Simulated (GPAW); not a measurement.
# Ge: what the settings do to the optical spectrum, part 2 of 2

Aim: to see which settings the spectrum of Ge depends on, and what each costs.

GPAW 26.7.0; DFT, PBE, plane-wave PAW (GPAW data sets), scalar-relativistic, RPA, optical limit.

So far. Step 5 (ALDA kernel): The conductivity's main peak above 1 eV goes from 3.79 to 3.76 eV and the centre of weight of the strongest loss peak goes from 16.5 to 16.7 eV, at about the same cost with the bands' step included (this step alone took 14 s, against 13 s).

### Step 8. Tetrahedron sum

Tetrahedron integration interpolates energies linearly between mesh points.

File df.py:

```python
from gpaw.response.df import DielectricFunction

df = DielectricFunction('full.gpw', frequencies={'type': 'nonlinear', 'domega0': 0.03, 'omega2': 8},
                        ecut=50,
                        eta=0.1,
                        nbands=28,
                        integrationmode='tetrahedron integration',
                        rate=0.2,
                        txt='df.txt')
for direction in ['x']:
    df.get_dielectric_function(xc='RPA', direction=direction, filename=f'df_{direction}.csv')
```

On the command line:

```sh
OMP_NUM_THREADS=1 python df.py
```

What it wrote:

```text
Using integrator: TetrahedronIntegrator
NonLinearFrequencyDescriptor(from 0.000 to 45.517 eV, 453 points)
Nonperiodic BCs:  [False False False]
Using integrator: TetrahedronIntegrator
NonLinearFrequencyDescriptor(from 0.000 to 45.517 eV, 453 points)
Nonperiodic BCs:  [False False False]
Using integrator: TetrahedronIntegrator

Calculating chi0 body with:
    Ground state adapter containing:
    Number of spins: 1
    Number of kpoints: 4096
    Number of irreducible kpoints: 145
    Number of completely occupied states: 1
    Number of partially occupied states: 6

[...]
In total 48 allowed symmetries.

145 groups of equivalent kpoints. 96.4599609375% reduction.

Calculating drude chi0 with:
    Number of frequency points:453
    Plasma frequency decay rate: 0.2 eV

    Ground state adapter containing:
    Number of spins: 1
    Number of kpoints: 4096
    Number of irreducible kpoints: 145
    Number of completely occupied states: 1
    Number of partially occupied states: 6

Symmetries of q_c:
    Direct symmetries (Uq -> q): 24
    Indirect symmetries (TUq -> q): 24
In total 48 allowed symmetries.

145 groups of equivalent kpoints. 96.4599609375% reduction.

Plasma frequency:
[[0.+0.j 0.+0.j 0.+0.j]
 [0.+0.j 0.+0.j 0.+0.j]
 [0.+0.j 0.+0.j 0.+0.j]]
```

Elapsed: 19 s, on 1 thread of Arm Neoverse V2, shared host; peak memory 0.2 GiB.

Read-outs, printed or worked out from the files:

* main peak of the optical conductivity above 1 eV, first axis: 3.908 eV
* centre of weight of the strongest loss peak in the window: 17.66 eV

The tetrahedron sum gives smoother curves; where it departs from the point sum, at least one of the two isn't converged on this mesh.

The Im ε has structure finer than the step of the table below, so its rows give means over 0.5 eV, whole bins alone (the curve runs from 0.619 to 26.4 eV). Peaks (eV: height): base run 1.59: 22.8, 2.86: 19.4, 3.76: 31.5, 4.24: 23.3; tetrahedron sum 0.91: 38.8, 1.95: 28.5, 3.89: 27.0.

The runs together. The Im ε by photon energy; means over each step:

```
photon energy (eV)  base run  tetrahedron sum
               1.0      4.91             36.0
               1.5      15.4             24.5
               2.0      14.2             27.3
               2.5      15.5             20.3
               3.0      16.3             18.2
               3.5      21.0             20.6
               4.0      23.0             24.0
               4.5      13.4             13.8
               5.0      9.33             10.8
               5.5      9.09             8.23
               6.0      4.61             5.56
               6.5      3.55             4.06
               7.0      3.40             3.01
               7.5      1.81             2.27
               8.0      1.91             1.92
               8.5      1.96             1.82
               9.0      1.38             1.53
               9.5      1.25             1.31
              10.0      1.16             1.12
              10.5     0.908            0.974
              11.0     0.877            0.898
              11.5     0.680            0.697
              12.0     0.596            0.611
              12.5     0.554            0.556
              13.0     0.482            0.506
              13.5     0.412            0.420
              14.0     0.345            0.357
              14.5     0.328            0.334
              15.0     0.326            0.317
              15.5     0.296            0.309
              16.0     0.314            0.328
              16.5     0.284            0.278
              17.0     0.256            0.265
              17.5     0.251            0.249
              18.0     0.229            0.229
              18.5     0.191            0.196
              19.0     0.160            0.157
              19.5     0.123            0.135
              20.0     0.135            0.129
              20.5     0.134            0.133
              21.0     0.118            0.123
              21.5     0.112            0.115
              22.0     0.111            0.114
              22.5     0.117            0.116
              23.0     0.109            0.111
              23.5     0.106            0.107
              24.0    0.0998            0.105
              24.5     0.104            0.106
              25.0    0.0973           0.0988
              25.5    0.0866           0.0882
              26.0    0.0782           0.0774
```

The conductivity's main peak above 1 eV goes from 3.79 to 3.91 eV and the centre of weight of the strongest loss peak goes from 16.5 to 17.7 eV, at about the same cost with the bands' step included (this step alone took 19 s, against 13 s).

### Step 9. The ladder

Missteps, static runs and runs along another axis are left out of this table.

Times include the step that made the bands; memory is that of the last step alone.

Times are for 1 thread of Arm Neoverse V2, shared host. Results by setting:

```
no.                       run  centre of weight of the strongest loss peak in the window (eV)  main peak of the optical conductivity above 1 eV, first axis (eV)     time  memory (GiB)
  1  dielectric function, RPA                                                           16.48                                                              3.788    100 s          0.19
  2               ALDA kernel                                                           16.68                                                              3.762  1.7 min          0.39
  3        broadening, 0.3 eV                                                           16.48                                                              3.820    100 s          0.19
  4           tetrahedron sum                                                           17.66                                                              3.908  1.8 min           0.2
```

### Step 10. Summary of results

```yaml
main_peak_of_the_optical_conductivity_above_1_ev_first_axis: 3.79 eV
centre_of_weight_of_the_strongest_loss_peak_in_the_window_first_axis: 16.5 eV
```

The centre of weight of the loss peak, missteps apart, moves most in “tetrahedron sum” (+7 %) and “ALDA kernel” (+1 %). It changes by under 1 % in “broadening, 0.3 eV”. The carriers' damping of 0.2 eV is typed, not computed; it shapes the response at the lowest energies. The sum runs over mesh points, so small or evenly spaced maxima can still be ripples of the mesh. The curves end at 26 eV, about where the summed bands run out. The gap is so small that the smearing puts carriers across it; at a true gap they would be absent, and excitons are missing too. GPAW's carrier term has the form −ωp²/(ω + i·rate)², which damps like twice the rate and fails at low energy, so the curves leave the lowest energies out.

[Machine, clock and banner lines and Python warnings are left out of the logs.]

[Logs are printed without paths, hosts, clocks, repeated set-up lines and the standing remarks that a program may print on its own settings, such as how far it seeks lower states.]

[Hosts, paths, dates, database ids (printed as entryN), source tags and the programs' standing remarks are cut or masked in the printed files.]
